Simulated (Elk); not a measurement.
# BeSe: what the settings do to the optical spectrum

How far do the settings move the optical read-outs of BeSe? The cell comes from an older database entry, whose edges can differ from later determinations, mostly by under a per cent.

Main program and level: Elk 11.2.3 (patched build); DFT, LDA, all-electron APW+lo, Dirac cores, scalar-relativistic bands, independent-particle optical response without local fields.

This is a report of a sequence of runs, with most program output left out.

The database entry behind the starting cell differs from later determinations by our own check (about 1.3 % short), so it need not match the best structure at ambient conditions.

## Step 1: The starting structure

It takes space group F-43m (No. 216, cubic). Conventional cell: a = 5.070 Å, b = 5.070 Å, c = 5.070 Å, α = 90.00°, β = 90.00°, γ = 90.00°. Nearest to Se lie 4 Be at 2.20 Å. Nearest to Be lie 4 Se at 2.20 Å. Farther neighbours and most contacts between anions are not listed.

## Step 2: Ground state

First the ground state: is it a metal or has it a gap?

This step: DFT, LDA, all-electron APW+lo, Dirac cores, scalar-relativistic bands, ground state (Elk 11.2.3 (patched build)).

The input, elk.in:

```
tasks
  0
  120

xctype
  3

nempty
  12

lorbcnd
  .true.

rgkmax
  7.0

swidth
  0.0018375

maxscl
  100

epsengy
  1e-05

sppath
  './'

avec
  0.000000000000 4.790455725926 4.790455725926
  4.790455725926 0.000000000000 4.790455725926
  4.790455725926 4.790455725926 0.000000000000

atoms
  2
  'Se.in'
  1
  0.750000000000 0.750000000000 0.750000000000   0.000 0.000 0.000
  'Be.in'
  1
  0.000000000000 0.000000000000 0.000000000000   0.000 0.000 0.000

ngridk
  11 11 11
```

Started as:

```bash
> OMP_NUM_THREADS=4 elk
```

The job ended after 25 s (4 threads of Arm Neoverse N1, shared host; peak memory 0.07 GiB; 91 s of CPU time).

Read-outs, printed or worked out from the files:

* total energy: -2442 Ha
* Fermi energy: 5.532 eV
* DOS at the Fermi level: 2.00e-9 states/eV/cell
* gap on the k-mesh: 2.445 eV
* direct gap on the mesh: 4.487 eV

There is a gap, 2.44 eV on this mesh (points off the mesh can give less), so no carriers' term is needed.

## Step 3: Independent particles

The spectrum is a sum over vertical transitions between filled and empty bands at the fixed density, so many empty bands are needed.

This step: DFT, LDA, all-electron APW+lo, Dirac cores, scalar-relativistic bands, independent-particle optical response without local fields (Elk 11.2.3 (patched build)).

elk.in, as its differences from that of step 2:

```diff
@@ -1,4 +1,6 @@
 tasks
-  0
-  120
+  121
+
+optcomp
+  1 1
 
@@ -17,9 +19,7 @@
 swidth
-  0.0018375
+  0.0055124
 
-maxscl
-  100
-
-epsengy
-  1e-05
+wplot
+  400 100 0
+  0.0 0.58799
```

Started as:

```bash
> OMP_NUM_THREADS=4 elk
```

The job ended after 2.3 s (4 threads; peak memory 0.03 GiB).

This step gave:

* electronic dielectric constant ε∞, mean over x, y and z (by symmetry where fewer were run): 6.647
* main peak of Im epsilon, first axis: 6.068 eV

Values under the direct gap are tails of Lorentzian lines. The Im ε, E ∥ x by photon energy; read off at these points:

```tsv
photon energy (eV)	Im ε, E ∥ x
0.00	0
0.50	0.0199
1.00	0.0414
1.50	0.0666
2.00	0.0986
2.50	0.143
3.00	0.209
3.50	0.324
4.00	0.574
4.50	1.65
5.00	5.67
5.50	12.2
6.00	21.7
6.08	22.4
6.50	13.9
7.00	16.4
7.50	10.1
8.00	6.51
8.50	4.85
9.00	5.04
9.50	4.97
10.00	2.57
10.50	1.43
11.00	1.83
11.50	2.14
12.00	1.57
12.50	1.13
13.00	1.16
13.50	1.20
14.00	0.861
14.50	0.733
15.00	0.731
15.50	0.748
```

The Im ε, E ∥ x has its highest peak at 6.08 eV. 

## Step 4: RPA with local fields

Local fields let the induced charge screen the field inside the cell, which as a rule lowers ε, most along directions where the density is uneven.

This step: DFT, LDA, all-electron APW+lo, Dirac cores, scalar-relativistic bands, RPA, optical limit (Elk 11.2.3 (patched build)).

elk.in, as its differences from that of step 3:

```diff
@@ -1,3 +1,9 @@
 tasks
-  121
+  320
+
+fxctype
+  1
+
+gmaxrf
+  2.0
```

Started as:

```bash
> OMP_NUM_THREADS=4 elk
```

Wall time 2.8 min (4 threads); peak memory 0.06 GiB; 10 min of CPU time.

Read-outs, printed or worked out from the files:

| Property | Result |
| --- | --- |
| electronic dielectric constant ε∞, mean over x, y and z (by symmetry where fewer were run) | 5.858 |
| main peak of Im epsilon, first axis | 6.135 eV |

The runs together. Im ε against photon energy; read off at these points:

```tsv
photon energy (eV)	base run	RPA with local fields
0.00	0	-
0.50	0.0199	0.0163
1.00	0.0414	0.0339
1.50	0.0666	0.0545
2.00	0.0986	0.0804
2.50	0.143	0.116
3.00	0.209	0.170
3.50	0.324	0.262
4.00	0.574	0.464
4.50	1.65	1.38
5.00	5.67	4.47
5.50	12.2	9.33
6.00	21.7	16.1
6.08	22.4	17.5
6.12	22.0	17.7
6.50	13.9	11.8
7.00	16.4	13.1
7.50	10.1	9.21
8.00	6.51	6.61
8.50	4.85	4.46
9.00	5.04	4.58
9.50	4.97	4.93
10.00	2.57	3.34
10.50	1.43	1.51
11.00	1.83	1.91
11.50	2.14	2.19
12.00	1.57	1.61
12.50	1.13	1.45
13.00	1.16	1.21
13.50	1.20	1.39
14.00	0.861	1.01
14.50	0.733	0.784
15.00	0.731	0.748
15.50	0.748	0.902
```

ε∞ goes from 6.65 to 5.86 and the main peak goes from 6.07 to 6.14 eV, at 7.0 times the base run's time with the bands' step included (this step alone took 2.8 min, against 2.3 s).

## Step 5: Bootstrap kernel

The bootstrap kernel takes its long-range strength from the dielectric function itself, with no typed parameter.

This step: DFT, LDA, all-electron APW+lo, Dirac cores, scalar-relativistic bands, linear-response TDDFT with the bootstrap kernel, optical limit (Elk 11.2.3 (patched build)).

elk.in, as its differences from that of step 4:

```diff
@@ -4,3 +4,3 @@
 fxctype
-  1
+  210
```

Started as:

```bash
> OMP_NUM_THREADS=4 elk
```

Run time: 2.7 min. Hardware: 4 threads; peak memory 0.05 GiB; 10 min of CPU time.

This step gave:

```
electronic dielectric constant ε∞, mean over x, y and z (by symmetry where fewer were run) : 6.495
main peak of Im epsilon, first axis                                                        : 5.967 eV
```

The runs together. Table of Im ε by photon energy; read off at these points:

```tsv
photon energy (eV)	RPA with local fields	bootstrap kernel
0.50	0.0163	0.0209
1.00	0.0339	0.0438
1.50	0.0545	0.0709
2.00	0.0804	0.106
2.50	0.116	0.156
3.00	0.170	0.234
3.50	0.262	0.377
4.00	0.464	0.716
4.50	1.38	2.45
5.00	4.47	8.62
5.50	9.33	15.8
6.00	16.1	21.2
6.12	17.7	18.6
6.50	11.8	10.8
7.00	13.1	11.8
7.50	9.21	7.29
8.00	6.61	5.06
8.50	4.46	3.81
9.00	4.58	4.08
9.50	4.93	4.32
10.00	3.34	2.72
10.50	1.51	1.32
11.00	1.91	1.71
11.50	2.19	2.00
12.00	1.61	1.47
12.50	1.45	1.30
13.00	1.21	1.12
13.50	1.39	1.28
14.00	1.01	0.934
14.50	0.784	0.740
15.00	0.748	0.711
15.50	0.902	0.851
```

Against “RPA with local fields”: ε∞ goes from 5.86 to 6.50 and the main peak goes from 6.14 to 5.97 eV, at about the same cost with the bands' step included (this step alone took 2.7 min, against 2.8 min).

## Step 6: Ground state with PBE

The potential changes, so the ground state is converged anew from the last density.

This step: DFT, PBE, all-electron APW+lo, Dirac cores, scalar-relativistic bands, ground state (Elk 11.2.3 (patched build)).

elk.in, as its differences from that of step 5:

```diff
@@ -1,15 +1,7 @@
 tasks
-  320
-
-fxctype
-  210
-
-gmaxrf
-  2.0
-
-optcomp
-  1 1
+  1
+  120
 
 xctype
-  3
+  20
 
@@ -25,7 +17,9 @@
 swidth
-  0.0055124
+  0.0018375
 
-wplot
-  400 100 0
-  0.0 0.58799
+maxscl
+  100
+
+epsengy
+  1e-05
```

Started as:

```bash
> OMP_NUM_THREADS=4 elk
```

Run time: 27 s. Hardware: 4 threads; peak memory 0.09 GiB; 96 s of CPU time.

Read-outs, printed or worked out from the files:

```
total energy           : -2445 Ha
Fermi energy           : 5.787 eV
gap on the k-mesh      : 2.592 eV
direct gap on the mesh : 4.698 eV
```

With PBE the gap on the mesh is 2.59 eV, against 2.44 eV in the first ground state.

## Step 7: Functional PBE

Another local or semilocal functional on the same cell shows how much of the result is the choice of functional.

This step: DFT, PBE, all-electron APW+lo, Dirac cores, scalar-relativistic bands, independent-particle optical response without local fields (Elk 11.2.3 (patched build)).

elk.in, as its differences from that of step 6:

```diff
@@ -1,4 +1,6 @@
 tasks
-  1
-  120
+  121
+
+optcomp
+  1 1
 
@@ -17,9 +19,7 @@
 swidth
-  0.0018375
+  0.0055124
 
-maxscl
-  100
-
-epsengy
-  1e-05
+wplot
+  400 100 0
+  0.0 0.58799
```

Started as:

```bash
> OMP_NUM_THREADS=4 elk
```

Run time: 2.3 s. Hardware: 4 threads; peak memory 0.03 GiB; 9.1 s of CPU time.

Read-outs, printed or worked out from the files:

```
main peak of Im epsilon, first axis : 6.150 eV
```

The runs together. The Im ε by photon energy; read off at these points:

```tsv
photon energy (eV)	base run	functional PBE
0.00	0	0
0.50	0.0199	0.0186
1.00	0.0414	0.0387
1.50	0.0666	0.0621
2.00	0.0986	0.0915
2.50	0.143	0.131
3.00	0.209	0.190
3.50	0.324	0.288
4.00	0.574	0.484
4.50	1.65	1.10
5.00	5.67	4.70
5.50	12.2	11.3
6.00	21.7	19.1
6.08	22.4	21.4
6.16	21.5	22.2
6.50	13.9	15.0
7.00	16.4	16.1
7.50	10.1	10.4
8.00	6.51	7.21
8.50	4.85	4.75
9.00	5.04	4.87
9.50	4.97	4.64
10.00	2.57	3.06
10.50	1.43	1.52
11.00	1.83	1.98
11.50	2.14	2.20
12.00	1.57	1.57
12.50	1.13	1.42
13.00	1.16	1.14
13.50	1.20	1.19
14.00	0.861	0.808
14.50	0.733	0.688
15.00	0.731	0.731
15.50	0.748	0.760
```

ε∞ goes from 6.65 to 6.49 and the main peak goes from 6.07 to 6.15 eV, at about the same cost with the bands' step included (this step alone took 2.3 s, against 2.3 s).

## Step 8: Ground state with TB-mBJ

This step: DFT, mBJ, all-electron APW+lo, Dirac cores, scalar-relativistic bands, ground state (Elk 11.2.3 (patched build)).

elk.in, as its differences from that of step 7:

```diff
@@ -1,9 +1,10 @@
 tasks
-  121
-
-optcomp
-  1 1
+  1
+  120
 
 xctype
-  20
+  100 208 12
+
+metagga
+  .true.
 
@@ -19,7 +20,9 @@
 swidth
-  0.0055124
+  0.0018375
 
-wplot
-  400 100 0
-  0.0 0.58799
+maxscl
+  100
+
+epsengy
+  1e-05
```

Started as:

```bash
> OMP_NUM_THREADS=4 elk
```

Run time: 100 s. Hardware: 4 threads; peak memory 0.15 GiB; 5.9 min of CPU time.

This step gave:

- Fermi energy: 5.637 eV
- gap on the k-mesh: 3.503 eV
- direct gap on the mesh: 5.809 eV

With TB-mBJ the gap on the mesh is 3.50 eV, against 2.44 eV in the first ground state.

## Step 9: Functional TB-mBJ

TB-mBJ opens gaps towards measured values at semilocal cost, and tends to narrow the bands.

This step: DFT, mBJ, all-electron APW+lo, Dirac cores, scalar-relativistic bands, independent-particle optical response without local fields (Elk 11.2.3 (patched build)).

elk.in, as its differences from that of step 8:

```diff
@@ -1,4 +1,6 @@
 tasks
-  1
-  120
+  121
+
+optcomp
+  1 1
 
@@ -20,9 +22,7 @@
 swidth
-  0.0018375
+  0.0055124
 
-maxscl
-  100
-
-epsengy
-  1e-05
+wplot
+  400 100 0
+  0.0 0.58799
```

Started as:

```bash
> OMP_NUM_THREADS=4 elk
```

Wall time 2.4 s (4 threads); peak memory 0.04 GiB; 9.4 s of CPU time.

Read-outs, printed or worked out from the files:

- electronic dielectric constant ε∞, mean over x, y and z (by symmetry where fewer were run): 5.497
- main peak of Im epsilon, first axis: 6.881 eV

TB-mBJ gaps from this build of Elk lie 0.1 to 0.25 eV off published all-electron values in test cases.

The runs together. The Im ε by photon energy; read off at these points:

```tsv
photon energy (eV)	base run	functional TB-mBJ
0.00	0	0
0.50	0.0199	0.0118
1.00	0.0414	0.0244
1.50	0.0666	0.0385
2.00	0.0986	0.0553
2.50	0.143	0.0764
3.00	0.209	0.105
3.50	0.324	0.145
4.00	0.574	0.207
4.50	1.65	0.315
5.00	5.67	0.544
5.50	12.2	1.31
6.00	21.7	6.61
6.08	22.4	8.08
6.50	13.9	12.2
6.88	15.3	20.0
7.00	16.4	18.4
7.50	10.1	15.1
8.00	6.51	11.9
8.50	4.85	7.86
9.00	5.04	4.71
9.50	4.97	4.94
10.00	2.57	4.63
10.50	1.43	3.11
11.00	1.83	1.96
11.50	2.14	2.03
12.00	1.57	2.22
12.50	1.13	1.79
13.00	1.16	1.65
13.50	1.20	1.28
14.00	0.861	1.11
14.50	0.733	0.829
15.00	0.731	0.799
15.50	0.748	0.756
```

ε∞ goes from 6.65 to 5.50 and the main peak goes from 6.07 to 6.88 eV, at 3.7 times the base run's time with the bands' step included (this step alone took 2.4 s, against 2.3 s).

## Step 10: RPA with local fields, TB-mBJ

This step: DFT, mBJ, all-electron APW+lo, Dirac cores, scalar-relativistic bands, RPA, optical limit (Elk 11.2.3 (patched build)).

elk.in, as its differences from that of step 9:

```diff
@@ -1,3 +1,9 @@
 tasks
-  121
+  320
+
+fxctype
+  1
+
+gmaxrf
+  2.0
```

Started as:

```bash
> OMP_NUM_THREADS=4 elk
```

Elapsed: 4.3 min, on 4 threads; peak memory 0.09 GiB.

Read-outs, printed or worked out from the files:

```
electronic dielectric constant ε∞, mean over x, y and z (by symmetry where fewer were run) : 4.780
main peak of Im epsilon, first axis                                                        : 6.942 eV
```

TB-mBJ gaps from this build of Elk lie 0.1 to 0.25 eV off published all-electron values in test cases.

The runs together. The Im ε by photon energy; read off at these points:

```tsv
photon energy (eV)	functional TB-mBJ	RPA with local fields, TB-mBJ
0.00	0	-
0.50	0.0118	0.00932
1.00	0.0244	0.0192
1.50	0.0385	0.0302
2.00	0.0553	0.0433
2.50	0.0764	0.0596
3.00	0.105	0.0812
3.50	0.145	0.112
4.00	0.207	0.158
4.50	0.315	0.239
5.00	0.544	0.406
5.50	1.31	0.957
6.00	6.61	4.68
6.50	12.2	8.54
6.88	20.0	14.7
7.00	18.4	14.7
7.50	15.1	11.0
7.72	15.8	11.9
8.00	11.9	11.0
8.50	7.86	7.56
9.00	4.71	4.34
9.50	4.94	4.12
10.00	4.63	4.70
10.50	3.11	3.88
11.00	1.96	2.17
11.50	2.03	2.04
12.00	2.22	2.14
12.50	1.79	1.96
13.00	1.65	2.02
13.50	1.28	1.46
14.00	1.11	1.43
14.50	0.829	1.06
15.00	0.799	0.867
15.50	0.756	0.866
```

Against “functional TB-mBJ”: ε∞ goes from 5.50 to 4.78 and the main peak goes from 6.88 to 6.94 eV, at 3.5 times that run's time with the bands' step included (this step alone took 4.3 min, against 2.4 s).

## Step 11: Bootstrap kernel, TB-mBJ

This step: DFT, mBJ, all-electron APW+lo, Dirac cores, scalar-relativistic bands, linear-response TDDFT with the bootstrap kernel, optical limit (Elk 11.2.3 (patched build)).

elk.in, as its differences from that of step 10:

```diff
@@ -4,3 +4,3 @@
 fxctype
-  1
+  210
```

Started as:

```bash
> OMP_NUM_THREADS=4 elk
```

It took 4.4 min on 4 threads; peak memory 0.09 GiB; 17 min of CPU time.

This step gave:

* electronic dielectric constant ε∞, mean over x, y and z (by symmetry where fewer were run): 5.367
* main peak of Im epsilon, first axis: 6.730 eV

TB-mBJ gaps from this build of Elk lie 0.1 to 0.25 eV off published all-electron values in test cases.

The runs together. Table of Im ε by photon energy; read off at these points:

```tsv
photon energy (eV)	RPA with local fields, TB-mBJ	bootstrap kernel, TB-mBJ
0.50	0.00932	0.0125
1.00	0.0192	0.0258
1.50	0.0302	0.0410
2.00	0.0433	0.0593
2.50	0.0596	0.0829
3.00	0.0812	0.115
3.50	0.112	0.163
4.00	0.158	0.241
4.50	0.239	0.386
5.00	0.406	0.724
5.50	0.957	2.10
6.00	4.68	12.8
6.50	8.54	16.5
6.72	11.6	19.3
7.00	14.7	13.5
7.50	11.0	10.6
7.80	12.3	9.99
8.00	11.0	7.83
8.50	7.56	5.34
9.00	4.34	3.42
9.50	4.12	3.59
9.84	5.33	4.48
10.00	4.70	3.84
10.50	3.88	2.97
11.00	2.17	1.78
11.50	2.04	1.77
12.00	2.14	1.91
12.50	1.96	1.73
13.00	2.02	1.78
13.50	1.46	1.30
14.00	1.43	1.27
14.50	1.06	0.946
15.00	0.867	0.799
15.50	0.866	0.803
```

Against “RPA with local fields, TB-mBJ”: ε∞ goes from 4.78 to 5.37 and the main peak goes from 6.94 to 6.73 eV, at about the same cost with the bands' step included (this step alone took 4.4 min, against 4.3 min).

## Step 12: Ground state with TB-mBJ and spin-orbit coupling

This step: DFT, mBJ, all-electron APW+lo, Dirac cores, scalar-relativistic bands with second-variational spin-orbit coupling, ground state (Elk 11.2.3 (patched build)).

elk.in, as its differences from that of step 11:

```diff
@@ -1,12 +1,4 @@
 tasks
-  320
-
-fxctype
-  210
-
-gmaxrf
-  2.0
-
-optcomp
-  1 1
+  1
+  120
 
@@ -27,8 +19,16 @@
 
+spinorb
+  .true.
+
+cmagz
+  .true.
+
 swidth
-  0.0055124
+  0.0018375
 
-wplot
-  400 100 0
-  0.0 0.58799
+maxscl
+  100
+
+epsengy
+  1e-05
```

Started as:

```bash
> OMP_NUM_THREADS=4 elk
```

The job ended after 71 s (4 threads; peak memory 0.33 GiB).

Numbers from this step:

* Fermi energy: 5.734 eV
* gap on the k-mesh: 3.372 eV
* direct gap on the mesh: 5.666 eV
* total moment: 4.25e-21 μB

With TB-mBJ and spin-orbit coupling the gap on the mesh is 3.37 eV, against 2.44 eV in the first ground state.

## Step 13: Spin-orbit coupling, TB-mBJ

Spin-orbit coupling splits p, d and f bands, most on heavy atoms, and doubles the states to solve for.

This step: DFT, mBJ, all-electron APW+lo, Dirac cores, scalar-relativistic bands with second-variational spin-orbit coupling, independent-particle optical response without local fields (Elk 11.2.3 (patched build)).

elk.in, as its differences from that of step 12:

```diff
@@ -1,4 +1,6 @@
 tasks
-  1
-  120
+  121
+
+optcomp
+  1 1
 
@@ -26,9 +28,7 @@
 swidth
-  0.0018375
+  0.0055124
 
-maxscl
-  100
-
-epsengy
-  1e-05
+wplot
+  400 100 0
+  0.0 0.58799
```

Started as:

```bash
> OMP_NUM_THREADS=4 elk
```

Run time: 8.9 s. Hardware: 4 threads; peak memory 0.04 GiB; 35 s of CPU time.

Read-outs, printed or worked out from the files:

| Quantity | Value |
| --- | --- |
| electronic dielectric constant ε∞, mean over x, y and z (by symmetry where fewer were run) | 5.500 |
| main peak of Im epsilon, first axis | 6.861 eV |

TB-mBJ gaps from this build of Elk lie 0.1 to 0.25 eV off published all-electron values in test cases.

The runs together. The Im ε by photon energy; read off at these points:

```tsv
photon energy (eV)	functional TB-mBJ	spin-orbit coupling, TB-mBJ
0.00	0	0
0.50	0.0118	0.0119
1.00	0.0244	0.0245
1.50	0.0385	0.0386
2.00	0.0553	0.0555
2.50	0.0764	0.0767
3.00	0.105	0.105
3.50	0.145	0.146
4.00	0.207	0.209
4.50	0.315	0.319
5.00	0.544	0.558
5.50	1.31	1.47
6.00	6.61	6.55
6.50	12.2	12.3
6.88	20.0	19.0
7.00	18.4	17.8
7.50	15.1	15.1
7.72	15.8	15.6
8.00	11.9	11.7
8.50	7.86	7.46
9.00	4.71	4.80
9.50	4.94	4.94
10.00	4.63	4.69
10.50	3.11	3.20
11.00	1.96	2.01
11.50	2.03	2.04
12.00	2.22	2.20
12.50	1.79	1.79
13.00	1.65	1.67
13.50	1.28	1.30
14.00	1.11	1.13
14.50	0.829	0.824
15.00	0.799	0.795
15.50	0.756	0.739
```

Against “functional TB-mBJ”: ε∞ stays at 5.50 and the main peak goes from 6.88 to 6.86 eV, in 78 % of that run's time with the bands' step included (this step alone took 8.9 s, against 2.4 s). Some of the saving comes from restarting its ground state from the converged density.

## Step 14: Cost and result

Times include the step that made the bands; memory is that of the last step alone.

Times are for 4 threads of Arm Neoverse N1, shared host. Results by setting:

```tsv
no.	run	electronic dielectric constant ε∞, mean over x, y and z (by symmetry where fewer were run)	main peak of Im epsilon, first axis (eV)	time	memory (GiB)
1	independent particles	6.647	6.068	27 s	0.03
2	RPA with local fields	5.858	6.135	3.2 min	0.06
3	bootstrap kernel	6.495	5.967	3.1 min	0.05
4	functional PBE	6.495	6.150	29 s	0.03
5	functional TB-mBJ	5.497	6.881	1.7 min	0.04
6	RPA with local fields, TB-mBJ	4.780	6.942	6 min	0.09
7	bootstrap kernel, TB-mBJ	5.367	6.730	6.1 min	0.09
8	spin-orbit coupling, TB-mBJ	5.500	6.861	79 s	0.04
```

## Step 15: Results

| Quantity | Value |
| --- | --- |
| electronic dielectric constant ε∞, mean over x, y and z (by symmetry where fewer were run) (independent particles) | 6.65 |
| main peak of Im epsilon, first axis | 6.07 eV |

**Reading.** ε∞ moves most in “RPA with local fields, TB-mBJ” (-28 %), “bootstrap kernel, TB-mBJ, local fields included” (-19 %) and “functional TB-mBJ” (-17 %). It changes by under 1 % in “spin-orbit coupling, TB-mBJ, against functional TB-mBJ”. On the mesh the gap is 2.44 eV and the least direct gap 4.49 eV, so on this mesh the band edges lie at different points. With PBE the gap on the mesh is 2.59 eV, against 2.44 eV in the first ground state. With TB-mBJ the gap on the mesh is 3.50 eV, against 2.44 eV in the first ground state. With TB-mBJ and spin-orbit coupling the gap on the mesh is 3.37 eV, against 2.44 eV in the first ground state. Across the runs of step 14 the electronic dielectric constant ε∞, mean over x, y and z (by symmetry where fewer were run) runs from 4.78 (RPA with local fields, TB-mBJ) to 6.65 (independent particles), while the wall time spans a factor of 13. In the base spectrum excitons and phonon-assisted transitions are missing, and so are local fields; LDA gaps are as a rule too small, which pulls the onset down and ε∞ up. Long-range and bootstrap kernels model the attraction of electron and hole only roughly. The sum runs over mesh points, so small or evenly spaced maxima can still be ripples of the mesh.

[Machine, clock and banner lines and Python warnings are left out of the logs.]

[Logs are printed without paths, hosts, clocks, repeated set-up lines and the standing remarks that a program may print on its own settings, such as how far it seeks lower states.]

[Hosts, paths, dates, database ids (printed as entryN), source tags and the programs' standing remarks are cut or masked in the printed files.]
